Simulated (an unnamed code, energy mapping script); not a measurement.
# EuZn2As2: J from the energies of magnetic orders, part 2 of 3

How strongly do the moments of EuZn2As2 couple under PBEsol+U with a computed U? The plan is to run several orders and fit a Heisenberg model.

PBEsol with U on Eu f by linear response, ortho-atomic projectors; plane waves, U on orthogonalised atomic orbitals unless named otherwise, collinear spin, no spin–orbit coupling.

So far. Step 3 (Run 1 (parallel; cell A, 10 atoms)): The run ends ferromagnetic. Step 4 (Compensated +− start in cell A (10 atoms)): The run ends antiferromagnetic, 2.76 meV a magnetic atom above the parallel order of its cell (energies taken at zero occupation width, not the printed F).

### 5. Run 3 (parallel; cell B, 10 atoms)

Level of this step: PBEsol with U = 7.33 eV on Eu f, ortho-atomic projectors (unnamed code).

A new cell needs its own zero of energy.

This run holds the same structure in another cell (b 7.088 → 7.287 Å, c 7.287 → 8.242 Å, α 90.0 → 116.2°, β 90.0 → 104.8°).

Input file input.yaml:

```yaml
crystal:
  lattice:
    - [-4.207007071, 0.0, 0.0]
    - [-1.0e-09, 7.286749994, 0.0]
    - [2.103503536, -3.643374997, -7.087597453]
  atoms:
    - { symbol: Eu, position: [0.0, 0.0, 0.0], spin: 7.0 }
    - { symbol: Eu, position: [0.5, 0.5, 0.0], spin: 7.0 }
    - { symbol: Zn, position: [0.316246634, 0.982913302, 0.63249327] }
    - { symbol: Zn, position: [0.816246635, 0.482913302, 0.63249327] }
    - { symbol: Zn, position: [0.683753366, 0.017086698, 0.36750673] }
    - { symbol: Zn, position: [0.183753365, 0.517086698, 0.36750673] }
    - { symbol: As, position: [0.133473434, 0.800140101, 0.26694687] }
    - { symbol: As, position: [0.633473435, 0.300140102, 0.26694687] }
    - { symbol: As, position: [0.866526565, 0.199859898, 0.73305313] }
    - { symbol: As, position: [0.366526565, 0.699859898, 0.73305313] }
magnetization:
  spin_polarized: true
kpoints:
  mp_grid: { grid: [11, 7, 11] }
hamiltonian:
  xc: pbesol
  hubbard:
    sites:
      - { species: Eu, l: f, u_eff: 7.33 }
      - { site: 0, l: f, u_eff: 7.33, starting_ns: [{ spin: up, occupation_matrix: eu1_major }, { spin: down, occupation_matrix: eu1_minor }] }
      - { site: 1, l: f, u_eff: 7.33, starting_ns: [{ spin: up, occupation_matrix: eu1_major }, { spin: down, occupation_matrix: eu1_minor }] }
    projectors: ortho-atomic
    occupation_matrices:
      eu1_major:
        matrix:
          - [0.995, 0.0, 0.0, 0.0, 0.0, 0.0, 0.001]
          - [0.0, 0.993, 0.0, 0.0, -0.002, 0.0, 0.0]
          - [0.0, 0.0, 0.993, -0.002, 0.0, 0.0, 0.0]
          - [0.0, 0.0, -0.002, 0.993, 0.0, 0.0, 0.0]
          - [0.0, -0.002, 0.0, 0.0, 0.993, 0.0, 0.0]
          - [0.0, 0.0, 0.0, 0.0, 0.0, 0.995, 0.0]
          - [0.001, 0.0, 0.0, 0.0, 0.0, 0.0, 0.993]
      eu1_minor:
        matrix:
          - [0.002, 0.0, 0.0, 0.0, 0.0, 0.0, -0.001]
          - [0.0, 0.001, 0.0, 0.0, 0.0, 0.0, 0.0]
          - [0.0, 0.0, 0.001, 0.0, 0.0, 0.0, 0.0]
          - [0.0, 0.0, 0.0, 0.002, 0.0, 0.0, 0.0]
          - [0.0, 0.0, 0.0, 0.0, 0.002, 0.0, 0.0]
          - [0.0, 0.0, 0.0, 0.0, 0.0, 0.001, 0.0]
          - [-0.001, 0.0, 0.0, 0.0, 0.0, 0.0, 0.002]
scf:
  occupations: { method: fermi_dirac, width: 0.1 }
output:
  eigenvalues: true
```

Run with:

```
$ dft run input.yaml --threads 8 --pin off --max-ram 61440MiB --backend cuda --events-out ev --progress --plain --runs-dir out --max-vram 78GiB
```

Numbers of over 12 decimals in the logs are rounded to 6 here.

What it wrote:

```text
[...]
Crystal: 10 atoms, lattice volume = 217.273 Å³
Basis set: ecut = 420 eV, 4197 PW (Γ)
Bands: 94, of which v1, the nominal top of the filled ones, is band 71 counted from 1 (70 counted from 0)
Symmetry: 8 space group operations
[...]
k-points: 234 of 847
[...]
Starting moments: Σ|m| = 14 μB on 2 of 10 sites
[...]
E_vpaw       = -1116.712059  (= ΣTr[D̂ρ^β])
  E_aug_tail   = -0.001279  (compensation charges beyond the density's cutoff)
  E_ewald      = -14654.694186
  E_core_change = 8.228797  (= ΣΔE_core)
  E_smearing   = -0.009172  (= −TS)
  E_closure    = -0.000000  (closes the sum)
  Σ components = -49710.598772   (vs F -49710.598772, Δ=0.00e0)
--- Specified on-site occupations, and those of the state reported ---
  electrons in the specified blocks: 13.9320 specified, 13.9350 found
[...]
--- Band table (eV; the first three rows and the last of 468) ---
[...]
Occupation matrices written to <dir>
[key lines of the parts left out:]
SCF converged after 19 iterations
```

Wall time 20 s (1 × NVIDIA GB200 with 8 threads of Arm Neoverse V2, shared host); peak memory 2.7 GiB; 2 min of CPU time.

The run ends ferromagnetic. For each magnetic atom its energy differs from the parallel run of the first cell by -0.29 meV, an error that one common reference would have brought in.

### 6. Order 4: compensated +−, cell B of 10 atoms

This order reverses 4 of the 6 neighbours at 4.21 Å, 2 of the 2 neighbours at 7.09 Å and 4 of the 6 neighbours at 7.29 Å, counted for an average magnetic atom.

Changes to input.yaml since step 5:

```diff
@@ -7,3 +7,3 @@
     - { symbol: Eu, position: [0.0, 0.0, 0.0], spin: 7.0 }
-    - { symbol: Eu, position: [0.5, 0.5, 0.0], spin: 7.0 }
+    - { symbol: Eu, position: [0.5, 0.5, 0.0], spin: -7.0 }
     - { symbol: Zn, position: [0.316246634, 0.982913302, 0.63249327] }
@@ -26,3 +26,3 @@
       - { site: 0, l: f, u_eff: 7.33, starting_ns: [{ spin: up, occupation_matrix: eu1_major }, { spin: down, occupation_matrix: eu1_minor }] }
-      - { site: 1, l: f, u_eff: 7.33, starting_ns: [{ spin: up, occupation_matrix: eu1_major }, { spin: down, occupation_matrix: eu1_minor }] }
+      - { site: 1, l: f, u_eff: 7.33, starting_ns: [{ spin: up, occupation_matrix: eu1_minor }, { spin: down, occupation_matrix: eu1_major }] }
     projectors: ortho-atomic
```

What it wrote:

```text
[...]
Crystal: 10 atoms, lattice volume = 217.273 Å³
Basis set: ecut = 420 eV, 4197 PW (Γ)
Bands: 94, of which v1, the nominal top of the filled ones, is band 71 counted from 1 (70 counted from 0)
Symmetry: 4 space group operations
[...]
k-points: 234 of 847
[...]
Starting moments: Σ|m| = 14 μB on 2 of 10 sites
[...]
E_vpaw       = -1116.898782  (= ΣTr[D̂ρ^β])
  E_aug_tail   = -0.001279  (compensation charges beyond the density's cutoff)
  E_ewald      = -14654.694186
  E_core_change = 8.228797  (= ΣΔE_core)
  E_smearing   = -0.008239  (= −TS)
  E_closure    = 0.000000  (closes the sum)
  Σ components = -49710.591717   (vs F -49710.591717, Δ=0.00e0)
--- Specified on-site occupations, and those of the state reported ---
  electrons in the specified blocks: 13.9320 specified, 13.9374 found
[...]
--- Band table (eV; the first three rows and the last of 468) ---
[...]
Occupation matrices written to <dir>
[key lines of the parts left out:]
SCF converged after 14 iterations
```

Run time: 16 s. Hardware: 1 × NVIDIA GB200 with 8 threads; peak memory 2.8 GiB.

The run ends antiferromagnetic, 3.29 meV a magnetic atom above the parallel order of its cell (energies taken at zero occupation width, not the printed F).

### 7. Run 5 (parallel; cell C, 15 atoms)

The parallel order again, as the reference for this cell.

Input file input.yaml:

```yaml
crystal:
  lattice:
    - [0.0, 0.0, -7.087597453]
    - [-1.0e-09, 7.286749994, 0.0]
    - [6.310510607, -3.643374997, 0.0]
  atoms:
    - { symbol: Eu, position: [0.0, 0.0, 0.0], spin: 7.0 }
    - { symbol: Eu, position: [0.0, 0.333333333, 0.666666667], spin: 7.0 }
    - { symbol: Eu, position: [0.0, 0.666666667, 0.333333333], spin: 7.0 }
    - { symbol: Zn, position: [0.63249327, 0.333333333, 0.333333334] }
    - { symbol: Zn, position: [0.63249327, 0.666666667, 0.0] }
    - { symbol: Zn, position: [0.63249327, 0.0, 0.666666667] }
    - { symbol: Zn, position: [0.36750673, 0.333333333, 0.0] }
    - { symbol: Zn, position: [0.36750673, 0.666666667, 0.666666666] }
    - { symbol: Zn, position: [0.36750673, 0.0, 0.333333333] }
    - { symbol: As, position: [0.26694687, 0.333333333, 0.333333334] }
    - { symbol: As, position: [0.26694687, 0.666666667, 0.0] }
    - { symbol: As, position: [0.26694687, 0.0, 0.666666667] }
    - { symbol: As, position: [0.73305313, 0.333333333, 0.0] }
    - { symbol: As, position: [0.73305313, 0.666666667, 0.666666666] }
    - { symbol: As, position: [0.73305313, 0.0, 0.333333333] }
magnetization:
  spin_polarized: true
kpoints:
  mp_grid: { grid: [6, 7, 7] }
hamiltonian:
  xc: pbesol
  hubbard:
    sites:
      - { species: Eu, l: f, u_eff: 7.33 }
      - { site: 0, l: f, u_eff: 7.33, starting_ns: [{ spin: up, occupation_matrix: eu1_major }, { spin: down, occupation_matrix: eu1_minor }] }
      - { site: 1, l: f, u_eff: 7.33, starting_ns: [{ spin: up, occupation_matrix: eu1_major }, { spin: down, occupation_matrix: eu1_minor }] }
      - { site: 2, l: f, u_eff: 7.33, starting_ns: [{ spin: up, occupation_matrix: eu1_major }, { spin: down, occupation_matrix: eu1_minor }] }
    projectors: ortho-atomic
    occupation_matrices:
      eu1_major:
        matrix:
          - [0.995, 0.0, 0.0, 0.0, 0.0, 0.0, 0.001]
          - [0.0, 0.993, 0.0, 0.0, -0.002, 0.0, 0.0]
          - [0.0, 0.0, 0.993, -0.002, 0.0, 0.0, 0.0]
          - [0.0, 0.0, -0.002, 0.993, 0.0, 0.0, 0.0]
          - [0.0, -0.002, 0.0, 0.0, 0.993, 0.0, 0.0]
          - [0.0, 0.0, 0.0, 0.0, 0.0, 0.995, 0.0]
          - [0.001, 0.0, 0.0, 0.0, 0.0, 0.0, 0.993]
      eu1_minor:
        matrix:
          - [0.002, 0.0, 0.0, 0.0, 0.0, 0.0, -0.001]
          - [0.0, 0.001, 0.0, 0.0, 0.0, 0.0, 0.0]
          - [0.0, 0.0, 0.001, 0.0, 0.0, 0.0, 0.0]
          - [0.0, 0.0, 0.0, 0.002, 0.0, 0.0, 0.0]
          - [0.0, 0.0, 0.0, 0.0, 0.002, 0.0, 0.0]
          - [0.0, 0.0, 0.0, 0.0, 0.0, 0.001, 0.0]
          - [-0.001, 0.0, 0.0, 0.0, 0.0, 0.0, 0.002]
scf:
  occupations: { method: fermi_dirac, width: 0.1 }
output:
  eigenvalues: true
```

What it wrote:

```text
[...]
Crystal: 15 atoms, lattice volume = 325.910 Å³
Basis set: ecut = 420 eV, 6335 PW (Γ)
Bands: 141, of which v1, the nominal top of the filled ones, is band 107 counted from 1 (106 counted from 0)
Symmetry: 36 space group operations
[...]
k-points: 40 of 294
[...]
Starting moments: Σ|m| = 21 μB on 3 of 15 sites
[...]
SCF iter   5: F=—  HF=-74561.548919 eV  |F-HF|=—  |Δ(HF+E_count)|=    5.30e0  Δρ=3.83e-3 (↑2.27e-3 ↓3.83e-3)  dr2=7.03e-2  dr2_m=1.79e-2  M=20.991 μB ∫|m|=21.619 μB  β_m=0.30  ethr=4.76e-5  ⟨swp⟩=2.6  Hψ=23771  notcnv=0  defer=1197
[...]
SCF 1 converged in 15 iterations: F = -74565.898687 eV  dr2 = 6.44e-9
[...]
SCF converged after 15 iterations
[...]
Occupation matrices written to <dir>
```

It took 6 s on 1 × NVIDIA GB200 with 8 threads; peak memory 1.8 GiB; 26 s of CPU time.

The run ends ferromagnetic. For each magnetic atom its energy differs from the parallel run of the first cell by -0.53 meV, an error that one common reference would have brought in.

### 8. Order 6: uncompensated ++−, cell C of 15 atoms

This order reverses 4 of the 6 neighbours at 4.21 Å, 0 of the 2 neighbours at 7.09 Å and 0 of the 6 neighbours at 7.29 Å, counted for an average magnetic atom.

Changes to input.yaml since step 7:

```diff
@@ -8,3 +8,3 @@
     - { symbol: Eu, position: [0.0, 0.333333333, 0.666666667], spin: 7.0 }
-    - { symbol: Eu, position: [0.0, 0.666666667, 0.333333333], spin: 7.0 }
+    - { symbol: Eu, position: [0.0, 0.666666667, 0.333333333], spin: -7.0 }
     - { symbol: Zn, position: [0.63249327, 0.333333333, 0.333333334] }
@@ -32,3 +32,3 @@
       - { site: 1, l: f, u_eff: 7.33, starting_ns: [{ spin: up, occupation_matrix: eu1_major }, { spin: down, occupation_matrix: eu1_minor }] }
-      - { site: 2, l: f, u_eff: 7.33, starting_ns: [{ spin: up, occupation_matrix: eu1_major }, { spin: down, occupation_matrix: eu1_minor }] }
+      - { site: 2, l: f, u_eff: 7.33, starting_ns: [{ spin: up, occupation_matrix: eu1_minor }, { spin: down, occupation_matrix: eu1_major }] }
     projectors: ortho-atomic
```

What it wrote:

```text
[...]
Crystal: 15 atoms, lattice volume = 325.910 Å³
Basis set: ecut = 420 eV, 6335 PW (Γ)
Bands: 141, of which v1, the nominal top of the filled ones, is band 107 counted from 1 (106 counted from 0)
Symmetry: 12 space group operations
[...]
k-points: 40 of 294
[...]
Starting moments: Σ|m| = 21 μB on 3 of 15 sites
[...]
SCF iter   7: F=—  HF=-74565.879500 eV  |F-HF|=—  |Δ(HF+E_count)|=    1.96e0  Δρ=1.38e-3 (↑1.38e-3 ↓1.38e-3)  dr2=2.22e-3  dr2_m=5.32e-3  M=6.996 μB ∫|m|=21.373 μB  β_m=0.77  ethr=1.73e-5  ⟨swp⟩=3.0  Hψ=24468  notcnv=0  defer=1558
[...]
SCF 1 converged in 14 iterations: F = -74565.887106 eV  dr2 = 7.06e-8
[...]
SCF converged after 14 iterations
[...]
Occupation matrices written to <dir>
```

Elapsed: 4.6 s, on 1 × NVIDIA GB200 with 8 threads; peak memory 1.8 GiB; 22 s of CPU time.

The run ends ferrimagnetic, 3.66 meV a magnetic atom above the parallel order of its cell (energies taken at zero occupation width, not the printed F).

### 9. Parallel start in cell D (10 atoms)

The parallel order again, as the reference for this cell.

Input file input.yaml:

```yaml
crystal:
  lattice:
    - [4.207007071, 0.0, 0.0]
    - [-2.103503536, 3.643374997, 0.0]
    - [0.0, 0.0, 14.175194906]
  atoms:
    - { symbol: Eu, position: [0.0, 0.0, 0.0], spin: 7.0 }
    - { symbol: Eu, position: [0.0, 0.0, 0.5], spin: 7.0 }
    - { symbol: Zn, position: [0.666666667, 0.333333333, 0.183753365] }
    - { symbol: Zn, position: [0.666666667, 0.333333333, 0.683753365] }
    - { symbol: Zn, position: [0.333333333, 0.666666667, 0.316246635] }
    - { symbol: Zn, position: [0.333333333, 0.666666667, 0.816246635] }
    - { symbol: As, position: [0.666666667, 0.333333333, 0.366526565] }
    - { symbol: As, position: [0.666666667, 0.333333333, 0.866526565] }
    - { symbol: As, position: [0.333333333, 0.666666667, 0.133473435] }
    - { symbol: As, position: [0.333333333, 0.666666667, 0.633473435] }
magnetization:
  spin_polarized: true
kpoints:
  mp_grid: { grid: [12, 12, 3] }
hamiltonian:
  xc: pbesol
  hubbard:
    sites:
      - { species: Eu, l: f, u_eff: 7.33 }
      - { site: 0, l: f, u_eff: 7.33, starting_ns: [{ spin: up, occupation_matrix: eu1_major }, { spin: down, occupation_matrix: eu1_minor }] }
      - { site: 1, l: f, u_eff: 7.33, starting_ns: [{ spin: up, occupation_matrix: eu1_major }, { spin: down, occupation_matrix: eu1_minor }] }
    projectors: ortho-atomic
    occupation_matrices:
      eu1_major:
        matrix:
          - [0.995, 0.0, 0.0, 0.0, 0.0, 0.0, 0.001]
          - [0.0, 0.993, 0.0, 0.0, -0.002, 0.0, 0.0]
          - [0.0, 0.0, 0.993, -0.002, 0.0, 0.0, 0.0]
          - [0.0, 0.0, -0.002, 0.993, 0.0, 0.0, 0.0]
          - [0.0, -0.002, 0.0, 0.0, 0.993, 0.0, 0.0]
          - [0.0, 0.0, 0.0, 0.0, 0.0, 0.995, 0.0]
          - [0.001, 0.0, 0.0, 0.0, 0.0, 0.0, 0.993]
      eu1_minor:
        matrix:
          - [0.002, 0.0, 0.0, 0.0, 0.0, 0.0, -0.001]
          - [0.0, 0.001, 0.0, 0.0, 0.0, 0.0, 0.0]
          - [0.0, 0.0, 0.001, 0.0, 0.0, 0.0, 0.0]
          - [0.0, 0.0, 0.0, 0.002, 0.0, 0.0, 0.0]
          - [0.0, 0.0, 0.0, 0.0, 0.002, 0.0, 0.0]
          - [0.0, 0.0, 0.0, 0.0, 0.0, 0.001, 0.0]
          - [-0.001, 0.0, 0.0, 0.0, 0.0, 0.0, 0.002]
scf:
  occupations: { method: fermi_dirac, width: 0.1 }
output:
  eigenvalues: true
```

What it wrote:

```text
[...]
Crystal: 10 atoms, lattice volume = 217.273 Å³
Basis set: ecut = 420 eV, 4193 PW (Γ)
Bands: 94, of which v1, the nominal top of the filled ones, is band 71 counted from 1 (70 counted from 0)
Symmetry: 24 space group operations
[...]
k-points: 50 of 432
[...]
Starting moments: Σ|m| = 14 μB on 2 of 10 sites
[...]
E_vpaw       = -1116.714657  (= ΣTr[D̂ρ^β])
  E_aug_tail   = -0.001279  (compensation charges beyond the density's cutoff)
  E_ewald      = -14654.694186
  E_core_change = 8.228797  (= ΣΔE_core)
  E_smearing   = -0.009546  (= −TS)
  E_closure    = -0.000000  (closes the sum)
  Σ components = -49710.598688   (vs F -49710.598688, Δ=0.00e0)
--- Specified on-site occupations, and those of the state reported ---
  electrons in the specified blocks: 13.9320 specified, 13.9350 found
[...]
--- Band table (eV; the first three rows and the last of 100) ---
[...]
Occupation matrices written to <dir>
[key lines of the parts left out:]
SCF converged after 19 iterations
```

It took 3 s on 1 × NVIDIA GB200 with 8 threads; peak memory 1.5 GiB; 8.2 s of CPU time.

The run ends ferromagnetic. For each magnetic atom its energy differs from the parallel run of the first cell by -0.15 meV, an error that one common reference would have brought in.

### 10. Run 8 (compensated +−; cell D, 10 atoms)

This order reverses 0 of the 6 neighbours at 4.21 Å, 2 of the 2 neighbours at 7.09 Å and 0 of the 6 neighbours at 7.29 Å, counted for an average magnetic atom.

Changes to input.yaml since step 9:

```diff
@@ -7,3 +7,3 @@
     - { symbol: Eu, position: [0.0, 0.0, 0.0], spin: 7.0 }
-    - { symbol: Eu, position: [0.0, 0.0, 0.5], spin: 7.0 }
+    - { symbol: Eu, position: [0.0, 0.0, 0.5], spin: -7.0 }
     - { symbol: Zn, position: [0.666666667, 0.333333333, 0.183753365] }
@@ -26,3 +26,3 @@
       - { site: 0, l: f, u_eff: 7.33, starting_ns: [{ spin: up, occupation_matrix: eu1_major }, { spin: down, occupation_matrix: eu1_minor }] }
-      - { site: 1, l: f, u_eff: 7.33, starting_ns: [{ spin: up, occupation_matrix: eu1_major }, { spin: down, occupation_matrix: eu1_minor }] }
+      - { site: 1, l: f, u_eff: 7.33, starting_ns: [{ spin: up, occupation_matrix: eu1_minor }, { spin: down, occupation_matrix: eu1_major }] }
     projectors: ortho-atomic
```

What it wrote:

```text
[...]
Crystal: 10 atoms, lattice volume = 217.273 Å³
Basis set: ecut = 420 eV, 4193 PW (Γ)
Bands: 94, of which v1, the nominal top of the filled ones, is band 71 counted from 1 (70 counted from 0)
Symmetry: 12 space group operations
[...]
k-points: 50 of 432
[...]
Starting moments: Σ|m| = 14 μB on 2 of 10 sites
[...]
E_vpaw       = -1116.778320  (= ΣTr[D̂ρ^β])
  E_aug_tail   = -0.001280  (compensation charges beyond the density's cutoff)
  E_ewald      = -14654.694186
  E_core_change = 8.228797  (= ΣΔE_core)
  E_smearing   = -0.009424  (= −TS)
  E_closure    = -0.000000  (closes the sum)
  Σ components = -49710.600567   (vs F -49710.600567, Δ=0.00e0)
--- Specified on-site occupations, and those of the state reported ---
  electrons in the specified blocks: 13.9320 specified, 13.9354 found
[...]
--- Band table (eV; the first three rows and the last of 100) ---
[...]
Occupation matrices written to <dir>
[key lines of the parts left out:]
SCF converged after 13 iterations
```

It took 2.7 s on 1 × NVIDIA GB200 with 8 threads; peak memory 1.6 GiB; 7.3 s of CPU time.

The run ends antiferromagnetic, 0.97 meV a magnetic atom below the parallel order of its cell (energies taken at zero occupation width, not the printed F).

(Part 2 of 3 ends here.)

[Logs and program files are shortened in this print: banners, set-up blocks, solver, clock and traceback lines can be left out without a mark of their own.]

[Logs are printed without paths, hosts, clocks, repeated set-up lines and the standing remarks that a program may print on its own settings, such as how far it seeks lower states.]

[Hosts, paths, dates, database ids (printed as entryN), source tags and the programs' standing remarks are cut or masked in the printed files.]

[Where a cell is said to come from a database of computed structures, the database is the Materials Project.]
